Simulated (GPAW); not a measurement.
# O K-edge XANES of MnO2 (Pyrolusite, P4_2/mnm), part 2 of 2

What does one-electron theory with a core hole give for the O K edge of MnO2 (Pyrolusite, P4_2/mnm)?

GPAW 26.7.0; X-ray absorption from dipole matrix elements to empty bands, plane-wave PAW PBE.

So far. Step 2 (Ground state of the crystal): The mesh shows no gap, so the system is treated as a metal and the core electron is put at the Fermi level (neutral cell).

## (4) Spectrum with XCH, O atom 3

The holes are 6.2 Å apart. In GPAW the data set carries the hole's charge, so charge=0 means a charged cell and charge=-1 a neutral one. The excited electron is kept in the cell, where it fills the lowest empty states and screens the hole. After the field has converged, empty bands are computed with the density fixed and the dipole matrix elements are summed.

The absorber has 2 Mn at 1.88 Å and 1 Mn at 1.90 Å (distorted trigonal planar, site symmetry m2m).

xas.py

```python
import numpy as np
from ase import Atoms
from ase.parallel import parprint, paropen
from gpaw import GPAW, PW, FermiDirac, Mixer, MixerDif, setup_paths
from gpaw.test import gen
setup_paths.insert(0, '.')
gen('O', name='fch1s', xcname='PBE', corehole=(1, 0, 1), write_xml=True)
from gpaw.mpi import world
world.barrier()

atoms = Atoms('Mn8O16',
    cell=[[-4.3983, 4.3983, 0],
     [-4.3983, -4.3983, 0],
     [4.3983, 0, 5.746]],
    scaled_positions=[[0.125, 0.625, 0.25],
     [0.625, 0.125, 0.25],
     [0.375, 0.875, 0.75],
     [0.875, 0.375, 0.75],
     [0, 0, 0],
     [0.5, 0.5, 0],
     [0.25, 0.25, 0.5],
     [0.75, 0.75, 0.5],
     [0.81985, 0.625, 0.25],
     [0.31985, 0.125, 0.25],
     [0.06985, 0.875, 0.75],
     [0.56985, 0.375, 0.75],
     [0, 0.30515, 0],
     [0.5, 0.80515, 0],
     [0.25, 0.55515, 0.5],
     [0.75, 0.05515, 0.5],
     [0.43015, 0.625, 0.25],
     [0.93015, 0.125, 0.25],
     [0.68015, 0.875, 0.75],
     [0.18015, 0.375, 0.75],
     [0, 0.69485, 0],
     [0.5, 0.19485, 0],
     [0.25, 0.94485, 0.5],
     [0.75, 0.44485, 0.5]],
    magmoms=[4.0, 4.0, 4.0, 4.0, 4.0, 4.0, 4.0, 4.0, 0.0, 0.0, 0.0, 0.0, 0.0, 0.0, 0.0, 0.0, 0.0, 0.0, 0.0, 0.0, 0.0, 0.0, 0.0, 0.0],
    pbc=True)
atoms.calc = calc = GPAW(legacy_gpaw=True, mode=PW(500), xc='PBE', setups={8: 'fch1s'},
    kpts={'size': (3, 3, 3), 'gamma': True}, occupations=FermiDirac(0.1),
    charge=-1, mixer=MixerDif(0.05, 8, 50), maxiter=150,
    convergence={'density': 0.0001}, txt='scf.txt')
energy = atoms.get_potential_energy() + calc.get_reference_energy()
ef = calc.get_fermi_level()
out = dict(energy=energy, fermi=ef, forces=atoms.get_forces().tolist(), magmoms=atoms.get_magnetic_moments().tolist())
parprint(f'all-electron energy {energy:.4f} eV, Fermi level {ef:.4f} eV')
ev = np.array([[calc.get_eigenvalues(k, s) for k in range(len(calc.get_ibz_k_points()))] for s in range(calc.get_number_of_spins())])
out['homo'], out['lumo'], out['counts'] = ev[ev < ef].max(), ev[ev > ef].min(), sorted(set((ev < ef).sum((0, 2)).tolist()))
out['filled'] = (ev[:, 0] < ef).sum(1).tolist()

from ase.units import Ha
from gpaw.xas import dipole_matrix_elements
nb = int(calc.get_number_of_electrons() / 2) + 175
top, nb = nb, nb + 8 + nb // 12
nscf = calc.fixed_density(kpts={'size': (4, 4, 4), 'gamma': True}, nbands=nb,
    convergence={'bands': top, 'eigenstates': 1e-5}, maxiter=60, txt='nscf.txt')
cell = atoms.cell.array
ops = [cell.T @ U.T @ np.linalg.inv(cell.T) for U in nscf.wfs.kd.symmetry.op_scc]
E = np.arange(-6, 34, 0.1)
fwhm = np.interp(E, [4, 25], [0.9, 3.5])
Y, X, zero, highest = 0, 0, 1e9, 1e9
for spin in range(nscf.get_number_of_spins()):
    wfs = nscf.wfs
    A = dipole_matrix_elements(wfs.setups[8])
    eps = np.zeros((wfs.kd.nibzkpts, nb))
    d = np.zeros((3, A.shape[1], wfs.kd.nibzkpts, nb), complex)
    for kpt in wfs.kpt_u:
        if kpt.s == spin and 8 in kpt.P_ani:
            eps[kpt.k] = kpt.eps_n * Ha
            d[:, :, kpt.k] = (kpt.weight * wfs.nspins / 2) ** 0.5 * np.inner(A, kpt.P_ani[8])
    world.sum(eps)
    world.sum(d)
    T = np.einsum('amkn,bmkn->abkn', d, d.conj()).real
    T = sum(np.einsum('ai,ijkn,bj->abkn', R, T, R) for R in ops) / len(ops)
    empty = eps > ef
    zero, highest = min(zero, eps[empty].min()), min(highest, eps[:, top - 1].min())
    lines = [(eps, T, empty)] if spin == 0 else lines + [(eps, T, empty)]
for eps, T, empty in lines:
    f = np.einsum('aakn->akn', T).reshape(3, -1)
    x = eps.ravel() - zero
    w = np.interp(x, E, fwhm) / 2.35482
    g = np.exp(-0.5 * ((E[:, None] - x) / w) ** 2) / (w * (2 * np.pi) ** 0.5)
    Y = Y + (f * empty.ravel()) @ g.T
    X = X + (f * ~empty.ravel()) @ g.T
out.update(E=E.round(2).tolist(), xas=Y.tolist(), xes=X.tolist(), zero=zero, valid=highest - zero, nk=len(eps), nb=nb)
for i in range(0, len(E), 10):
    parprint(f'{E[i]:7.2f}', *(f'{v:10.3e}' for v in Y[:, i]))
import json
with paropen('out.json', 'w') as f:
    json.dump(out, f)
```

On the command line:

```console
$ OMP_NUM_THREADS=1 mpirun -n 4 gpaw python xas.py
```

Numbers of over 12 decimals in the logs are rounded to 6 here.

The program printed:

```text
Input parameters:
  charge: -1
  convergence: {density: 0.0001}
  kpts: {gamma: True,
         size: (3, 3, 3)}
  maxiter: 150
  mixer: {backend: pulay,
          beta: 0.05,
          method: difference,
          nmaxold: 8,
          weight: 50}
  mode: {ecut: 500.0,
         name: pw}
  occupations: {fixmagmom: False,
                name: fermi-dirac,
                width: 0.1}
  setups: {8: fch1s}
  xc: PBE

Initialize ...

[... PAW data sets ...]

Reference energy: -284211.542468  # eV

Spin-polarized calculation.
Initial magnetic moment: 32.000000

[... convergence settings ...]
Symmetries present (total): 2
  [... symmetry matrices ...]

27 k-points: 3 x 3 x 3 Monkhorst-Pack grid
10 k-points in the irreducible part of the Brillouin zone
       k-points in crystal coordinates                weights
   0:     0.00000000    0.00000000    0.00000000          1/27
   1:     0.00000000    0.00000000    0.33333333          2/27
   2:     0.00000000    0.33333333    0.00000000          4/27
   3:     0.00000000    0.33333333    0.33333333          2/27
   4:     0.33333333    0.00000000   -0.33333333          2/27
   5:     0.33333333    0.00000000    0.00000000          2/27
   6:     0.33333333    0.00000000    0.33333333          2/27
   7:     0.33333333    0.33333333   -0.33333333          4/27
   8:     0.33333333    0.33333333    0.00000000          4/27
   9:     0.33333333    0.33333333    0.33333333          4/27

Wave functions: Plane wave expansion
  Cutoff energy: 500.000 eV
  Number of coefficients (min, max): 5633, 5649
  Pulay-stress correction: 0.000000 eV/Ang^3 (de/decut=0.000000)
  Using FFTW library
  Wavefunction extrapolation:
    Improved wavefunction reuse through dual PAW basis

Occupation numbers: Fermi-Dirac:
  width: 0.1000  # eV

Eigensolver
   Davidson(niter=2)

Densities:
  Coarse grid: 35*40*40 grid
  Fine grid: 70*80*80 grid
  Total Charge: 0.000000

Density mixing:
  Method: difference
  Backend: pulay
  Linear mixing parameter: 0.05
  old densities: 8
  Width of damping distribution: 1.1
  Damping of long wavelength oscillations: 50

[... Hamiltonian set-up ...]
Number of atoms: 24
Number of atomic orbitals: 168
Number of bands in calculation: 154
Number of valence electrons: 217
Bands to converge: occupied

... initialized

Initializing position-dependent things.

Density initialized from atomic densities
Creating initial wave functions:
  154 bands from LCAO basis set

                   Mn O
              O       O  O
                 Mn
             Mn    On  Mn
           O          O
              O  O
             Mn  Mn    Mn
         O         O
              O

Atomic positions and initial magnetic moments

Positions:
   0 Mn    -2.199150   -2.199150    1.436500    ( 0.0000,  0.0000,  4.0000)
   1 Mn    -2.199150    2.199150    1.436500    ( 0.0000,  0.0000,  4.0000)
   2 Mn    -2.199150   -2.199150    4.309500    ( 0.0000,  0.0000,  4.0000)
   3 Mn    -2.199150    2.199150    4.309500    ( 0.0000,  0.0000,  4.0000)
   4 Mn     0.000000    0.000000    0.000000    ( 0.0000,  0.0000,  4.0000)
   5 Mn    -4.398300    0.000000    0.000000    ( 0.0000,  0.0000,  4.0000)
   6 Mn     0.000000    0.000000    2.873000    ( 0.0000,  0.0000,  4.0000)
[...]
21 O     -3.056159    1.342141    0.000000    ( 0.0000,  0.0000,  0.0000)
  22 O     -3.056159   -3.056159    2.873000    ( 0.0000,  0.0000,  0.0000)
  23 O     -3.056159    1.342141    2.873000    ( 0.0000,  0.0000,  0.0000)

Unit cell:
           periodic     x           y           z      points  spacing
  1. axis:    yes   -4.398300    4.398300    0.000000    35     0.1563
  2. axis:    yes   -4.398300   -4.398300    0.000000    40     0.1368
  3. axis:    yes    4.398300    0.000000    5.746000    40     0.1437

  Lengths:   6.220136   6.220136   7.236129
  Angles:  115.454690 115.454690  90.000000

[...]
14 O  ( 0.000000,  0.000000,  0.075791)
[...]
21 O  ( 0.000000,  0.000000,  0.075434)
  22 O  ( 0.000000,  0.000000,  0.075791)
  23 O  ( 0.000000,  0.000000,  0.075435)

Energy contributions relative to reference atoms: (reference = -284211.542468)

Kinetic:       +164.424725
Potential:     -173.002795
External:        +0.000000
XC:            -211.095268
Entropy (-ST):   -0.238683
Local:           +1.331071
SIC:             +0.000000
--------------------------
Free energy:   -218.580950
Extrapolated:  -218.461609

Spin contamination: 1.701910 electrons
Showing only first 2 kpts
                      Up                     Down
 Kpt  Band  Eigenvalues  Occupancy  Eigenvalues  Occupancy
  0   106      5.07773    1.00000      7.64730    0.00026
  0   107      5.09137    1.00000      7.66494    0.00021
  0   108      5.12876    1.00000      7.67262    0.00020
  0   109      5.14849    1.00000      7.68247    0.00018

  1   106      4.82057    1.00000      7.60261    0.00040
  1   107      5.13846    1.00000      7.63369    0.00029
  1   108      5.43548    1.00000      7.68766    0.00017
  1   109      5.50353    1.00000      7.71031    0.00014

Fermi level: 6.82043

No gap
No difference between direct/indirect transitions

Forces in eV/Ang:
  0 Mn   -1.99885    1.99885    0.00011
  1 Mn    0.13900   -0.13900   -0.00003
  2 Mn    0.04975   -0.04975   -0.11855
  3 Mn    0.04978   -0.04978    0.11855
  4 Mn   -0.12471    0.12471    0.09699
  5 Mn    1.43325   -1.43325   -2.55523
  6 Mn   -0.12472    0.12472   -0.09694
[...]
21 O    -0.42783   -0.21439    0.13997
 22 O     0.12355   -0.16886   -0.18738
 23 O    -0.42748   -0.21471   -0.14023
Scalar-relativistic atomic PBE calculation for O (Oxygen, Z=8)
Core hole in 1s state (1s occupation: 1.0)
300 radial gridpoints.
|------------------------------------------------|
|------------------------------------------------|
[... the atom generator's iteration count ...]

Energy contributions:
-------------------------
Kinetic:      +54.482386
XC:            -6.221029
Potential:   -102.872811
-------------------------
Total:        -54.611454

state      eigenvalue         ekin         rmax
-----------------------------------------------
1s^1.0 :   -21.894578    30.998381        0.126
2s^2.0 :    -1.608483     4.112072        0.796
2p^4.0 :    -1.062351     3.814965        0.685
-----------------------------------------------
(units: Bohr and Hartree)

Generating PAW setup
Kinetic energy of the core from tauc = 31.023928
Cutoffs:
rc(s)=1.300
rc(p)=1.130
rc(d)=1.170
rc(vbar)=1.300
rc(comp)=1.260
rc(nct)=1.300

Kinetic energy of the core states: 30.998381
Charge: 1.0
Core electrons: 1.0
Valence electrons: 6.0
Pseudo-core charge: 0.000187
Shape function alpha=6.299
Pseudo-electron charge 5.288669
state    eigenvalue         norm
--------------------------------
2s(2) :    -1.608483     1.066038
*s    :    -0.608483
2p(4) :    -1.062351     0.789101
*p    :    -0.062351
*d    :     0.000000
--------------------------------

Diagonalizing with gridspacing h=0.050

state   all-electron     PAW
-------------------------------
2s:      -1.608483    -1.609927
2p:      -1.062351    -1.068630
*d:                   -0.061610
*f:                   -0.013338
-------------------------------
<dir> UserWarning: Initial realspace grid (35,35,40) inconsistent with symmetries.
  warnings.warn(
<dir> UserWarning: Using symmetrized grid: (35,40,40).

  warnings.warn('Using symmetrized grid: ({},{},{}).\n'.format(*N_c))
<dir> UserWarning: Initial realspace grid (35,35,40) inconsistent with symmetries.
  warnings.warn(
<dir> UserWarning: Initial realspace grid (35,35,40) inconsistent with symmetries.
  warnings.warn(
<dir> UserWarning: Initial realspace grid (35,35,40) inconsistent with symmetries.
  warnings.warn(
<dir> UserWarning: Using symmetrized grid: (35,40,40).

  warnings.warn('Using symmetrized grid: ({},{},{}).\n'.format(*N_c))
<dir> UserWarning: Using symmetrized grid: (35,40,40).

  warnings.warn('Using symmetrized grid: ({},{},{}).\n'.format(*N_c))
<dir> UserWarning: Using symmetrized grid: (35,40,40).

  warnings.warn('Using symmetrized grid: ({},{},{}).\n'.format(*N_c))
all-electron energy -284430.0041 eV, Fermi level 6.8204 eV
  -6.00  1.174e-60  1.174e-60  4.007e-60
  -5.00  3.836e-44  3.836e-44  1.265e-43
  -4.00  1.483e-30  1.483e-30  4.379e-30
  -3.00  6.922e-20  6.922e-20  1.688e-19
  -2.00  4.118e-12  4.118e-12  7.576e-12
  -1.00  3.657e-07  3.657e-07  4.786e-07
  -0.00  7.352e-05  7.352e-05  9.106e-05
[...]
31.00  6.234e-05  6.234e-05  8.370e-05
  32.00  5.951e-05  5.951e-05  1.009e-04
  33.00  6.338e-05  6.338e-05  1.150e-04
[key lines of the parts left out:]
Converged after 23 iterations.
Dipole moment: (-0.487701, 0.156452, -0.208775) |e|*Ang
```

It took 18 min on 4 MPI ranks of Arm Neoverse V2, shared host; peak memory 1.2 GiB; 72 min of CPU time.

The O K spectrum, O atom 3, excited-electron core hole (neutral cell) (energy from the lowest empty level; intensity scaled to a mean of 1 over the first 20 eV; polarised curves are means over the symmetry-equivalent atoms):

| E (eV) | isotropic | ε ⊥ c | ε ∥ c |
| --- | --- | --- | --- |
| -2.0 | 0.00 | 0.00 | 0.00 |
| -1.5 | 0.00 | 0.00 | 0.00 |
| -1.0 | 0.00 | 0.00 | 0.00 |
| -0.5 | 0.09 | 0.09 | 0.10 |
| 0.0 | 0.66 | 0.61 | 0.76 |
| 0.5 | 1.49 | 1.36 | 1.75 |
| 1.0 | 1.72 | 1.66 | 1.83 |
| 1.5 | 1.60 | 1.48 | 1.83 |
| 2.0 | 1.71 | 1.47 | 2.20 |
| 2.5 | 1.59 | 1.40 | 1.96 |
| 3.0 | 1.14 | 1.02 | 1.37 |
| 3.5 | 0.65 | 0.61 | 0.73 |
| 4.0 | 0.26 | 0.26 | 0.25 |
| 4.5 | 0.08 | 0.09 | 0.06 |
| 5.0 | 0.02 | 0.02 | 0.01 |
| 5.5 | 0.00 | 0.00 | 0.00 |
| 6.0 | 0.00 | 0.00 | 0.00 |
| 6.5 | 0.00 | 0.00 | 0.00 |
| 7.0 | 0.01 | 0.01 | 0.01 |
| 7.5 | 0.03 | 0.03 | 0.03 |
| 8.0 | 0.08 | 0.08 | 0.08 |
| 8.5 | 0.17 | 0.18 | 0.17 |
| 9.0 | 0.35 | 0.35 | 0.35 |
| 9.5 | 0.63 | 0.62 | 0.66 |
| 10.0 | 0.99 | 0.95 | 1.08 |
| 10.5 | 1.33 | 1.23 | 1.52 |
| 11.0 | 1.52 | 1.34 | 1.87 |
| 11.5 | 1.58 | 1.33 | 2.07 |
| 12.0 | 1.61 | 1.32 | 2.19 |
| 12.5 | 1.70 | 1.40 | 2.30 |
| 13.0 | 1.86 | 1.58 | 2.43 |
| 13.5 | 2.05 | 1.83 | 2.50 |
| 14.0 | 2.20 | 2.10 | 2.41 |
| 14.5 | 2.24 | 2.30 | 2.14 |
| 15.0 | 2.15 | 2.35 | 1.76 |
| 15.5 | 1.94 | 2.23 | 1.37 |
| 16.0 | 1.65 | 1.96 | 1.05 |
| 16.5 | 1.33 | 1.60 | 0.79 |
| 17.0 | 1.02 | 1.24 | 0.60 |
| 17.5 | 0.77 | 0.92 | 0.47 |
| 18.0 | 0.59 | 0.69 | 0.38 |
| 18.5 | 0.47 | 0.53 | 0.34 |
| 19.0 | 0.40 | 0.44 | 0.33 |
| 19.5 | 0.37 | 0.38 | 0.35 |
| 20.0 | 0.37 | 0.35 | 0.39 |
| 20.5 | 0.38 | 0.34 | 0.46 |
| 21.0 | 0.41 | 0.34 | 0.54 |
| 21.5 | 0.44 | 0.35 | 0.60 |
| 22.0 | 0.47 | 0.38 | 0.63 |
| 22.5 | 0.49 | 0.43 | 0.63 |
| 23.0 | 0.53 | 0.49 | 0.60 |
| 23.5 | 0.56 | 0.57 | 0.55 |
| 24.0 | 0.61 | 0.66 | 0.50 |
| 24.5 | 0.66 | 0.75 | 0.47 |
| 25.0 | 0.70 | 0.82 | 0.46 |
| 25.5 | 0.72 | 0.85 | 0.46 |
| 26.0 | 0.72 | 0.85 | 0.47 |
| 26.5 | 0.71 | 0.82 | 0.49 |
| 27.0 | 0.68 | 0.78 | 0.50 |
| 27.5 | 0.66 | 0.74 | 0.50 |
| 28.0 | 0.64 | 0.71 | 0.51 |
| 28.5 | 0.63 | 0.69 | 0.51 |
| 29.0 | 0.62 | 0.67 | 0.52 |
| 29.5 | 0.61 | 0.64 | 0.54 |
| 30.0 | 0.59 | 0.60 | 0.58 |
| 30.5 | 0.58 | 0.55 | 0.63 |
| 31.0 | 0.58 | 0.52 | 0.69 |
| 31.5 | 0.59 | 0.50 | 0.77 |
| 32.0 | 0.61 | 0.49 | 0.84 |

Main maxima below 24 eV (height): 0.9 eV (1.72), 2.1 eV (1.73) and 14.4 eV (2.25). A K edge sees empty p states; the first features are O p mixed into the empty d states of the Mn neighbours, and the broad ones above probably into the cations' higher empty bands.

The total-energy difference is 528.57 eV. The functional leaves an error of a few eV in such absolute values.

## (5) Outcome

```json
{
  "absorber and edge": "O K, atom 3 of the ground-state input (counted from 1)",
  "surroundings": "2 Mn at 1.88 Å and 1 Mn at 1.90 Å (distorted trigonal planar, site symmetry m2m)",
  "highest intensity below 16 eV": "14.4 eV above the zero, height 2.25",
  "photon energy of the zero (spin-polarised hole, raw)": "528.6 eV (uncertain by a few eV)"
}
```

**Reading.** The O K edge of atom 3, with 2 Mn at 1.88 Å and 1 Mn at 1.90 Å (distorted trigonal planar, site symmetry m2m), has its highest intensity of the first 16 eV at 14.4 eV above the zero, near 543 eV in photon energy (uncertain by a few eV), 2.2 times the mean level of the first 20 eV (Gaussian full width 0.9 eV up to 4 eV, rising linearly to 3.5 eV at 25 eV). At the O K edge of atom 3 polarisation matters most near 15.9 eV, where the curves differ by 0.9 on this scale. The hole lies in one spin channel, while the script sums the empty states of both and takes the lower zero; where the two channels are split, this blurs and shifts the curve. The unit cell's mesh shows no gap over 0.35 eV. That is right for a metallic compound; for a small-gap or correlated insulator it would be the fault of the functional or of the assumed magnetic order, and the hole would be screened too well. The spins start ferromagnetically in a simple order, which needn't be the measured one; gap and edge can depend on it. The holes are only 6.2 Å apart, so the shape is probably not converged with cell size; no larger cell was run here. The mesh is coarse (0.29 Å⁻¹ between points), so small maxima may be mesh ripples. Lifetime broadening is put in by hand, and intensities beyond about 20 eV depend on it and on the partial waves; weight that the partial waves miss at high energy is lost. The structure is a published determination, not relaxed.

[Banner, clock and machine lines of the logs are left out without a mark of their own.]

[Logs are printed without paths, hosts, clocks, repeated set-up lines and the standing remarks that a program may print on its own settings, such as how far it seeks lower states.]

[Hosts, paths, dates, database ids (printed as entryN), source tags and the programs' standing remarks are cut or masked in the printed files.]

[Lists of maxima count a maximum above −3 eV only where it reaches 4 % of the highest in the window and stands out from its surroundings by 2 % of it (1.5 % where it reaches 55 %); shoulders and weaker maxima are passed over, and of the rest the first, up to two pre-edge ones and the few strongest are named.]
